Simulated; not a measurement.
# Simulated XPS, UPS and emission spectra of ZrO2, part 3 of 3

Wanted: projected DOS of ZrO2, weighted into photoemission and X-ray emission spectra, at several levels of theory.

DFT, r2SCAN, plane-wave PAW, default files, scalar-relativistic (the session's first sound run).

So far. Step 2 (Self-consistent run, DOS and bands): At this level the gap is 4.40 eV on the path. Step 4 (With LDA): At this level the gap is 3.78 eV on the path.

## Step 5: With PBEsol

This step: DFT, PBEsol, plane-wave PAW, default files, scalar-relativistic.

The run is repeated with PBEsol on the same cell, to see how much the levels hang on the functional.

input.yaml

```yaml
crystal:
  lattice:
    - [5.26, 0.0, 0.0]
    - [0.0, 5.068, 0.0]
    - [0.0, 0.0, 5.077]
  atoms:
    - { symbol: Zr, position: [0.53, 0.733, 0.25] }
    - { symbol: Zr, position: [0.47, 0.267, 0.75] }
    - { symbol: Zr, position: [0.03, 0.267, 0.25] }
    - { symbol: Zr, position: [0.97, 0.733, 0.75] }
    - { symbol: O, position: [0.729, 0.463, 0.5] }
    - { symbol: O, position: [0.271, 0.537, 0.0] }
    - { symbol: O, position: [0.229, 0.537, 0.5] }
    - { symbol: O, position: [0.771, 0.463, 0.0] }
    - { symbol: O, position: [0.861, 0.932, 0.394] }
    - { symbol: O, position: [0.139, 0.068, 0.894] }
    - { symbol: O, position: [0.361, 0.068, 0.394] }
    - { symbol: O, position: [0.639, 0.932, 0.894] }
kpoints:
  mp_grid: { grid: [4, 6, 6] }
  band_path:
    path:
      - [0.0, 0.0, 0.0]
      - [0.5, 0.0, 0.0]
      - [0.5, 0.5, 0.0]
      - [0.0, 0.5, 0.0]
      - [0.0, 0.0, 0.0]
      - [0.0, 0.0, 0.5]
      - [0.5, 0.0, 0.5]
      - [0.5, 0.5, 0.5]
      - [0.0, 0.5, 0.5]
      - [0.0, 0.0, 0.5]
    npoints: 10
scf:
  occupations: { method: fermi_dirac, width: 0.02 }
  n_extra_bands: 28
hamiltonian:
  xc: pbesol
  pseudopotentials: { kind: paw }
output:
  forces: true
  stress: true
  dos:
    projected: true
    de: 0.05
    e_range: [-28, 12]
    nscf_kmesh: { grid: [8, 8, 8] }
  fatbands: true
```

On the command line:

```bash
> dft run input.yaml --threads 4 --pin off --max-ram 12288MiB --backend cpu --events-out ev --progress --plain --runs-dir out
```

Numbers of over 12 decimals in the logs are rounded to 6 here.

Output:

```text
[...]
Crystal: 12 atoms, lattice volume = 135.341 Å³
Basis set: ecut = 420 eV, 2629 PW (Γ), exchange–correlation on 72×72×72 points (8 copies of the dense FFT grid, shifted against one another)
Bands: 76, of which v1, the nominal top of the filled ones, is band 48 counted from 1 (47 counted from 0)
Symmetry: 4 space group operations
[...]
k-points: 48 of 144 (time reversal used)
[...]
SCF iter   1: F=—  HF=-21022.948155 eV  |F-HF|=—  |Δ(HF+E_count)|=         —  Δρ=1.82e-2  dr2=3.67e-1  ethr=1.77e-3  ⟨swp⟩=6.0  Hψ=14517  notcnv=0  defer=442
[...]
SCF iter   6: F=-21022.859483 eV  HF=-21022.859483 eV  |F-HF|=5.44e-9  |Δ(HF+E_count)|=   1.14e-7  Δρ=6.98e-6  dr2=6.28e-8  ethr=1.04e-10  ⟨swp⟩=10.0  Hψ=18795  notcnv=0
SCF 1 converged in 6 iterations: F = -21022.859483 eV  dr2 = 6.28e-8
[...]
SCF converged after 6 iterations
Free energy (F): -21022.859483 eV
[...]
Internal energy: -21022.859483 eV  (E = F + TS)
E sigma→0 (E₀):  -21022.859483 eV
Fermi energy:    13.043221 eV
[...]
--- Forces (eV/Å), atoms counted from 1 ---
  atom   1  Zr     0.05126113     0.15158675     0.14268628
  atom   2  Zr    -0.05126113    -0.15158675     0.14268628
  atom   3  Zr     0.05126113    -0.15158675     0.14268628
  atom   4  Zr    -0.05126113     0.15158675     0.14268628
  atom   5  O      0.06315679     0.05269265    -0.12976865
  atom   6  O     -0.06315679    -0.05269265    -0.12976865
  atom   7  O      0.06315679    -0.05269265    -0.12976865
  atom   8  O     -0.06315679     0.05269265    -0.12976865
  atom   9  O      0.16808677     0.10941960    -0.01290349
  atom  10  O     -0.16808677    -0.10941960    -0.01290349
  atom  11  O      0.16808677    -0.10941960    -0.01290349
  atom  12  O     -0.16808677     0.10941960    -0.01290349
  max |Σ_I F_I| component: 5.65e-5 eV/Å
--- Stress (GPa, compression-positive) ---
       -0.479422       0.000000       0.000000
        0.000000      -1.716727       0.000000
        0.000000       0.000000      -0.597650
  P = ⅓ Tr σ = -0.9313 GPa (-9.313 kbar)
--- Band table (eV; the first three rows and the last of 48) ---
  k-point 0: bands = [... 44 lower, 10.3546, 10.8500, 11.0107, 11.1499, 15.4917, 15.5168, 15.7344, 16.0503, ... 24 higher]
  k-point 1: bands = [... 44 lower, 10.2344, 10.8104, 10.9687, 11.0792, 15.3684, 15.4888, 15.7158, 15.9707, ... 24 higher]
  k-point 2: bands = [... 44 lower, 10.5313, 10.8032, 10.8939, 10.9537, 15.1568, 15.4187, 15.5273, 15.7986, ... 24 higher]
  k-point 47: bands = [... 44 lower, 10.2988, 10.2988, 10.2988, 10.2988, 15.1633, 15.1633, 15.1633, 15.1633, ... 24 higher]
```

Wall time 40 s (4 threads of Intel Xeon Platinum 8488C (Sapphire Rapids), shared host); peak memory 1 GiB; 2.6 min of CPU time.

Numbers from this step:

```yaml
free_energy: -21022.8595 eV
fermi_energy: 13.04 eV
pressure: -0.9313 GPa
gap_on_the_k_mesh: 3.817 eV
gap_on_the_path: 3.820 eV
least_direct_gap_on_the_path: 3.940 eV
```

Electronic bands along the path, in eV, zero at the valence-band maximum; v1 is the highest filled band, c1 the lowest empty one:

| point | v4 | v3 | v2 | v1 | c1 | c2 | c3 | c4 |
| --- | --- | --- | --- | --- | --- | --- | --- | --- |
| Γ | -0.80 | -0.30 | -0.14 | 0.00 | 4.34 | 4.37 | 4.58 | 4.90 |
| halfway | -0.71 | -0.55 | -0.37 | -0.28 | 4.41 | 4.45 | 4.72 | 4.89 |
| X | -0.69 | -0.69 | -0.45 | -0.45 | 4.50 | 4.50 | 4.89 | 4.89 |
| halfway | -0.68 | -0.68 | -0.51 | -0.51 | 4.29 | 4.29 | 4.68 | 4.68 |
| S | -0.76 | -0.76 | -0.50 | -0.50 | 4.16 | 4.16 | 4.41 | 4.41 |
| halfway | -0.77 | -0.72 | -0.43 | -0.23 | 3.96 | 4.25 | 4.26 | 4.79 |
| Y | -0.76 | -0.42 | -0.19 | -0.13 | 3.82 | 4.26 | 4.38 | 4.87 |
| halfway | -0.77 | -0.61 | -0.21 | -0.07 | 4.11 | 4.46 | 4.56 | 4.60 |
| Γ | -0.80 | -0.30 | -0.14 | 0.00 | 4.34 | 4.37 | 4.58 | 4.90 |
| halfway | -0.79 | -0.35 | -0.22 | -0.14 | 4.10 | 4.35 | 4.45 | 4.74 |
| Z | -0.39 | -0.39 | -0.27 | -0.27 | 3.99 | 3.99 | 4.48 | 4.48 |
| halfway | -0.50 | -0.50 | -0.46 | -0.46 | 4.12 | 4.12 | 4.63 | 4.63 |
| U | -0.73 | -0.73 | -0.73 | -0.73 | 4.46 | 4.46 | 4.46 | 4.46 |
| halfway | -0.86 | -0.86 | -0.59 | -0.59 | 4.07 | 4.07 | 4.49 | 4.49 |
| R | -0.85 | -0.85 | -0.85 | -0.85 | 4.01 | 4.01 | 4.01 | 4.01 |
| halfway | -0.92 | -0.92 | -0.53 | -0.53 | 3.87 | 3.87 | 4.17 | 4.17 |
| T | -0.96 | -0.96 | -0.39 | -0.39 | 3.91 | 3.91 | 4.21 | 4.21 |
| halfway | -0.70 | -0.70 | -0.29 | -0.29 | 3.88 | 3.88 | 4.43 | 4.43 |
| Z | -0.39 | -0.39 | -0.27 | -0.27 | 3.99 | 3.99 | 4.48 | 4.48 |

Of the projections kept (Zr s, Zr d, O s, O p, not projected), the largest for each band there; the rest of the weight can lie on other orbitals:

| point | v4 | v3 | v2 | v1 | c1 | c2 | c3 | c4 |
| --- | --- | --- | --- | --- | --- | --- | --- | --- |
| Γ | O p 0.87 | O p 0.97 | O p 0.96 | O p 0.98 | Zr d 0.96 | Zr d 0.82 | Zr d 0.91 | Zr d 0.97 |
| X | O p 0.91 | O p 0.91 | O p 0.96 | O p 0.96 | Zr d 0.88 | Zr d 0.88 | Zr d 0.81 | Zr d 0.81 |
| S | O p 0.92 | O p 0.92 | O p 0.93 | O p 0.93 | Zr d 0.80 | Zr d 0.80 | Zr d 0.87 | Zr d 0.87 |
| Y | O p 0.96 | O p 0.95 | O p 0.97 | O p 0.95 | Zr d 0.96 | Zr d 0.84 | Zr d 0.85 | Zr d 0.76 |
| Γ | O p 0.87 | O p 0.97 | O p 0.96 | O p 0.98 | Zr d 0.96 | Zr d 0.82 | Zr d 0.91 | Zr d 0.97 |
| Z | O p 0.95 | O p 0.95 | O p 0.94 | O p 0.94 | Zr d 0.87 | Zr d 0.87 | Zr d 0.93 | Zr d 0.93 |

Simulated valence spectra by photon energy, shown to 13 eV, since a deeper line would dwarf them at some energies; the 100 % can be that line's tail at the edge; this run's widths, added to any smearing of the DOS itself: Gaussian 0.35 eV, Lorentzian 0.2 eV plus 0.03 an eV of depth. The intensity by binding energy, zero at the valence-band maximum; values in % of the maximum within 13 eV:

| binding energy (eV) | 21.2 eV | 100 eV | 1253.6 eV | 1486.7 eV | 5414.7 eV |
| --- | --- | --- | --- | --- | --- |
| -1.0 | 2.54 | 2.58 | 2.44 | 2.55 | 4.36 |
| -0.5 | 4.79 | 4.97 | 3.59 | 3.65 | 5.38 |
| 0.0 | 22.4 | 24.2 | 11.0 | 10.6 | 10.7 |
| 0.5 | 82.6 | 88.8 | 38.9 | 37.2 | 31.9 |
| 1.0 | 94.2 | 97.5 | 51.1 | 49.4 | 45.4 |
| 1.5 | 99.8 | 99.2 | 61.2 | 59.7 | 57.3 |
| 2.0 | 96.4 | 91.7 | 67.0 | 66.0 | 67.7 |
| 2.5 | 83.6 | 77.1 | 64.4 | 64.0 | 72.4 |
| 3.0 | 80.9 | 71.9 | 66.8 | 66.7 | 78.4 |
| 3.5 | 83.1 | 68.0 | 74.9 | 74.9 | 82.3 |
| 4.0 | 91.2 | 68.4 | 88.8 | 88.9 | 91.7 |
| 4.5 | 92.0 | 65.8 | 92.7 | 92.8 | 94.3 |
| 5.0 | 45.0 | 32.5 | 46.7 | 47.1 | 54.3 |
| 5.5 | 10.8 | 8.10 | 12.4 | 12.7 | 17.3 |
| 6.0 | 4.25 | 3.40 | 6.02 | 6.32 | 10.4 |
| 6.5 | 2.49 | 2.13 | 4.47 | 4.79 | 9.03 |
| 7.0 | 1.69 | 1.54 | 3.88 | 4.22 | 8.72 |
| 7.5 | 1.24 | 1.22 | 3.66 | 4.03 | 8.84 |
| 8.0 | 0.953 | 1.03 | 3.64 | 4.03 | 9.20 |
| 8.5 | 0.761 | 0.914 | 3.73 | 4.16 | 9.75 |
| 9.0 | 0.623 | 0.847 | 3.93 | 4.40 | 10.5 |
| 9.5 | 0.521 | 0.817 | 4.22 | 4.74 | 11.4 |
| 10.0 | 0.443 | 0.819 | 4.62 | 5.19 | 12.5 |
| 10.5 | 0.381 | 0.853 | 5.15 | 5.78 | 13.9 |
| 11.0 | 0.332 | 0.921 | 5.85 | 6.55 | 15.7 |
| 11.5 | - | 1.04 | 6.78 | 7.58 | 18.1 |
| 12.0 | - | 1.21 | 8.05 | 8.99 | 21.2 |
| 12.5 | - | 1.49 | 9.88 | 11.0 | 25.5 |

Spectra as before, but with a recipe of its own (widths, and in some runs the light), which changes peak heights and what is resolved: Gaussian 0.35 eV, Lorentzian 0.2 eV plus 0.03 times the binding energy, linear light, analyser at 10°, Fermi edge at 300 K; some photon energies differ too.

Side by side:

| quantity | this run | base run | difference |
| --- | --- | --- | --- |
| gap on the path (eV) | 3.8202 | 4.3993 | -0.579 |
| least direct gap on the path (eV) | 3.9401 | 4.5167 | -0.577 |
| gap on the k-mesh (eV) | 3.8170 | 4.3953 | -0.578 |

The two runs differ clearly in the gap on the path: 3.82 eV against 4.40 eV.

At this level the gap is 3.82 eV on the path.

## Step 6: Other settings: scf.convergence.dr2_threshold = 1e-06

This step: DFT, r2SCAN, plane-wave PAW, default files, scalar-relativistic; changed: scf.convergence.dr2_threshold = 1e-06.

Some settings are changed to see whether the read-outs move.

Edit input.yaml of step 5 so:

```diff
@@ -20,15 +20,2 @@
   mp_grid: { grid: [4, 6, 6] }
-  band_path:
-    path:
-      - [0.0, 0.0, 0.0]
-      - [0.5, 0.0, 0.0]
-      - [0.5, 0.5, 0.0]
-      - [0.0, 0.5, 0.0]
-      - [0.0, 0.0, 0.0]
-      - [0.0, 0.0, 0.5]
-      - [0.5, 0.0, 0.5]
-      - [0.5, 0.5, 0.5]
-      - [0.0, 0.5, 0.5]
-      - [0.0, 0.0, 0.5]
-    npoints: 10
 scf:
@@ -36,4 +23,5 @@
   n_extra_bands: 28
+  convergence: { dr2_threshold: 1.0e-06 }
 hamiltonian:
-  xc: pbesol
+  xc: r2scan
   pseudopotentials: { kind: paw }
@@ -47,2 +35 @@
     nscf_kmesh: { grid: [8, 8, 8] }
-  fatbands: true
```

Output:

```text
Warning: scf.convergence.dr2_threshold = 1e-6 eV is looser than this run's default, which is 1e-7 eV or tighter. The error in the forces grows as the threshold's square root, so leave the key out unless less accurate forces are enough
Warning: output.stress: scf.convergence.dr2_threshold = 1e-6 eV is looser than the 1.2e-9 eV advised for a printed stress (1e-10 eV for each atom of the cell: 12). What an SCF threshold leaves in a stress goes as its square root, and in the free energy as the threshold itself, and one threshold admits the most on a small cell: [figures from the program's tests cut] Set scf.convergence.dr2_threshold to 1.2e-9 eV or tighter. The threshold is an SCF's pass mark: one that does not reach it within its budget of iterations ends unconverged, or closes short of it on a stop that the run arms, and scf.convergence.dr2_threshold's page says what that costs each kind of run
[...]
Crystal: 12 atoms, lattice volume = 135.341 Å³
Basis set: ecut = 500 eV, 3447 PW (Γ), exchange–correlation on 160×160×160 points (64 copies of the dense FFT grid, shifted against one another)
Bands: 76, of which v1, the nominal top of the filled ones, is band 48 counted from 1 (47 counted from 0)
Symmetry: 4 space group operations
[...]
k-points: 48 of 144 (time reversal used)
[...]
SCF iter   1: F=—  HF=-21352.462506 eV  |F-HF|=—  |Δ(HF+E_count)|=         —  Δρ=1.52e-2  dr2=3.82e-1  dr2_τ=7.61e-1  ethr=1.77e-3  ⟨swp⟩=6.0  Hψ=14923  notcnv=0  defer=396
[...]
SCF iter   7: F=-21352.684791 eV  HF=-21352.684791 eV  |F-HF|=1.38e-7  |Δ(HF+E_count)|=   1.59e-6  Δρ=1.36e-5  dr2=2.45e-7  dr2_τ=2.10e-8  ethr=1.04e-9  ⟨swp⟩=10.1  Hψ=19142  notcnv=0
SCF 1 converged in 7 iterations: F = -21352.684791 eV  dr2 = 2.45e-7
[...]
SCF converged after 7 iterations
Free energy (F): -21352.684791 eV
[...]
Internal energy: -21352.684791 eV  (E = F + TS)
E sigma→0 (E₀):  -21352.684791 eV
Fermi energy:    13.141176 eV
[...]
--- Forces (eV/Å), atoms counted from 1 ---
  atom   1  Zr    -0.00133874     0.19414735     0.11906155
  atom   2  Zr     0.00133874    -0.19414735     0.11906155
  atom   3  Zr    -0.00133874    -0.19414735     0.11906155
  atom   4  Zr     0.00133874     0.19414735     0.11906155
  atom   5  O      0.07004454     0.02435873    -0.09040400
  atom   6  O     -0.07004454    -0.02435873    -0.09040400
  atom   7  O      0.07004454    -0.02435873    -0.09040400
  atom   8  O     -0.07004454     0.02435873    -0.09040400
  atom   9  O      0.18795544     0.12902998    -0.02868899
  atom  10  O     -0.18795544    -0.12902998    -0.02868899
  atom  11  O      0.18795544    -0.12902998    -0.02868899
  atom  12  O     -0.18795544     0.12902998    -0.02868899
  max |Σ_I F_I| component: 1.26e-4 eV/Å
--- Stress (GPa, compression-positive) ---
        3.002616       0.000000       0.000000
        0.000000       1.699885       0.000000
        0.000000       0.000000       2.894041
  P = ⅓ Tr σ = 2.5322 GPa (25.322 kbar)
--- Band table (eV; the first three rows and the last of 48) ---
  k-point 0: bands = [... 44 lower, 10.1659, 10.6480, 10.8191, 10.9598, 15.8812, 15.9086, 16.1033, 16.4320, ... 24 higher]
  k-point 1: bands = [... 44 lower, 10.0574, 10.6091, 10.7786, 10.8913, 15.7477, 15.8780, 16.0872, 16.3540, ... 24 higher]
  k-point 2: bands = [... 44 lower, 10.3439, 10.6029, 10.7073, 10.7678, 15.5303, 15.7977, 15.9145, 16.1836, ... 24 higher]
  k-point 47: bands = [... 44 lower, 10.1123, 10.1123, 10.1123, 10.1123, 15.5513, 15.5513, 15.5513, 15.5513, ... 24 higher]
```

Run time: 43 s. Hardware: 4 threads; peak memory 1.4 GiB.

A gap read on the k-mesh alone can miss the band edges.

This step gave:

```
free energy                                    : -21352.6848 eV
Fermi energy                                   : 13.14 eV
pressure                                       : 2.532 GPa
gap on the k-mesh                              : 4.395 eV
share of occupied states in no projected shell : 0.006 of the occupied states in the window
```

Maxima picked by a test of local sharpness, so broad peaks and shoulders can be missing; peaks within 0.45 eV of a curve's cut are left out. Valence peaks, by row:

| photon energy (eV) | binding energy (eV) | height (% of the maximum within 13 eV) | main shell | its share (%) |
| --- | --- | --- | --- | --- |
| 21.2 | 4.275 | 100 | O 2p | 60.86 |
| 21.2 | 3.925 | 72.59 | O 2p | 65.42 |
| 21.2 | 3.625 | 70.59 | O 2p | 67.87 |
| 21.2 | 3.275 | 65.26 | O 2p | 73.61 |
| 21.2 | 2.725 | 68.89 | O 2p | 77.87 |
| 21.2 | 2.225 | 80.1 | O 2p | 80.42 |
| 21.2 | 1.925 | 82.56 | O 2p | 81.89 |
| 21.2 | 1.425 | 86.22 | O 2p | 86.14 |
| 21.2 | 0.7749 | 81.56 | O 2p | 90.76 |
| 40.8 | 17.52 | 39.35 | O 2s | 79.79 |
| 40.8 | 16.77 | 48.52 | O 2s | 86.23 |
| 40.8 | 4.275 | 92.58 | O 2p | 84.5 |
| 40.8 | 3.925 | 70.37 | O 2p | 86.75 |
| 40.8 | 3.575 | 70.29 | O 2p | 88.27 |
| 40.8 | 3.275 | 68.27 | O 2p | 90.44 |
| 40.8 | 2.725 | 74.81 | O 2p | 92.17 |
| 40.8 | 2.225 | 88.81 | O 2p | 93.23 |
| 40.8 | 1.925 | 92.56 | O 2p | 93.88 |
| 40.8 | 1.425 | 100 | O 2p | 95.45 |
| 40.8 | 0.7749 | 98.03 | O 2p | 97.07 |
| 1487 | 17.52 | 625.4 | O 2s | 92.28 |
| 1487 | 16.77 | 812.9 | O 2s | 94.61 |
| 1487 | 4.275 | 100 | Zr 4d | 77.58 |
| 1487 | 3.925 | 69.25 | Zr 4d | 71.81 |
| 1487 | 3.625 | 64.07 | Zr 4d | 70.1 |
| 1487 | 2.775 | 53.32 | Zr 4d | 57.04 |
| 1487 | 2.275 | 56.59 | Zr 4d | 55.22 |
| 1487 | 1.975 | 54.11 | Zr 4d | 55.41 |
| 1487 | 1.475 | 49.12 | Zr 4d | 49 |
| 1487 | 0.8249 | 38.46 | O 2p | 50.23 |
| 9252 | 17.52 | 1678 | O 2s | 94.41 |
| 9252 | 16.77 | 2215 | O 2s | 95.32 |
| 9252 | 4.275 | 100 | Zr 4d | 45.89 |
| 9252 | 3.925 | 83.62 | Zr 5s | 45.1 |
| 9252 | 3.575 | 76.44 | Zr 5s | 44.45 |
| 9252 | 3.225 | 78.68 | Zr 5s | 50.19 |
| 9252 | 2.775 | 78.81 | Zr 5s | 49.27 |
| 9252 | 2.275 | 71.78 | Zr 5s | 40.51 |
| 9252 | 1.475 | 48 | Zr 4d | 29.66 |

Spectra as before, but with a recipe of its own (widths, and in some runs the light), which changes peak heights and what is resolved: Gaussian 0.15 eV, Lorentzian 0.1 eV plus 0 times the binding energy, linear light, analyser at 10°, Fermi edge at 300 K; some photon energies differ too.

Side by side:

| quantity | this run | base run | difference |
| --- | --- | --- | --- |
| gap on the k-mesh (eV) | 4.3951 | 4.3953 | -1.7e-4 |

The gap on the k-mesh moves by 0.00 eV at most against the base run, and the converged energy is the same to the last digits.

## Step 7: Summary of results

```json
{"least gap on the mesh and the path": "4.40 eV", "strongest listed peak within 13 eV of the zero, at 1486.7 eV": "4.3 eV binding, mostly Zr 4d", "strongest listed peak within 13 eV of the zero, at 21.2 eV": "4.3 eV binding, mostly O 2p", "Zr 4d centre of the filled part": "-5.80 eV (2.1 states an atom)", "r²SCAN (64 s on 4 threads)": "gap 4.40 eV, highest Al Kα peak within 13 eV at 4.3 eV (Zr 4d)", "spin–orbit (8.1 min on 4 threads)": "gap 4.39 eV, highest Al Kα peak within 13 eV at 4.3 eV (Zr 4d)", "LDA (40 s on 4 threads)": "gap 3.78 eV, highest Al Kα peak within 13 eV at 4.3 eV (Zr 4d)", "PBEsol (40 s on 4 threads)": "gap 3.82 eV, highest Al Kα peak within 13 eV at 4.3 eV (Zr 4d)", "other settings (43 s on 4 threads)": "gap 4.40 eV, highest Al Kα peak within 13 eV at 4.3 eV (Zr 4d)"}
```

What this shows: ZrO2 is an insulator or semiconductor at the base level (gap 4.40 eV), and its valence spectrum changes with photon energy as the shells' cross sections do. At 21.2 eV the valence spectrum has its highest listed peaks within 10.8 eV at 0.8 eV (O 2p), 1.5 eV (O 2p), 1.9 eV (O 2p), 2.7 eV (O 2p) and 4.3 eV (O 2p). At 1486.7 eV the valence spectrum has its highest listed peaks within 13 eV at 2.1 eV (Zr 4d), 2.8 eV (Zr 4d) and 4.3 eV (Zr 4d), and the deeper O 2s line at 16.9 eV is higher still. The shell named is the one with most of the intensity, cross sections included, not always the one with most states there. In the main run, from 1486.7 eV towards hard X-rays the O 2s share grows by 14 points, as its cross section falls more slowly with photon energy than those of the shells it gains on. With spin-orbit coupling on, the gap on the path stays within 0.02 eV. With LDA, the gap on the path moves from 4.40 to 3.78 eV. With PBEsol, the gap on the path moves from 4.40 to 3.82 eV. At 21.2 eV the area is led by O 2p (74 %), at 5950 eV by O 2s (75 %), a shell that the model's window at 21.2 eV leaves out. These are Kohn–Sham levels; self-energy shifts and satellites are missing. Each run has its own recipe for the spectra (widths, photon energies, in some runs the light), so peak heights and places can differ between runs for that reason too. Semilocal Kohn–Sham gaps are too small as a rule.

[Logs are printed without paths, hosts, clocks, repeated set-up lines and the standing remarks that a program may print on its own settings, such as how far it seeks lower states.]

[Hosts, paths, dates, database ids (printed as entryN), source tags and the programs' standing remarks are cut or masked in the printed files.]

[Maps of the electrostatic potential energy from the program leave out the sawtooth potential of an applied field or a dipole correction, so their vacuum need not be flat; work functions include it.]

[Peak lists hold at most the 14 tallest peaks of each spectrum; further lines can be left out.]
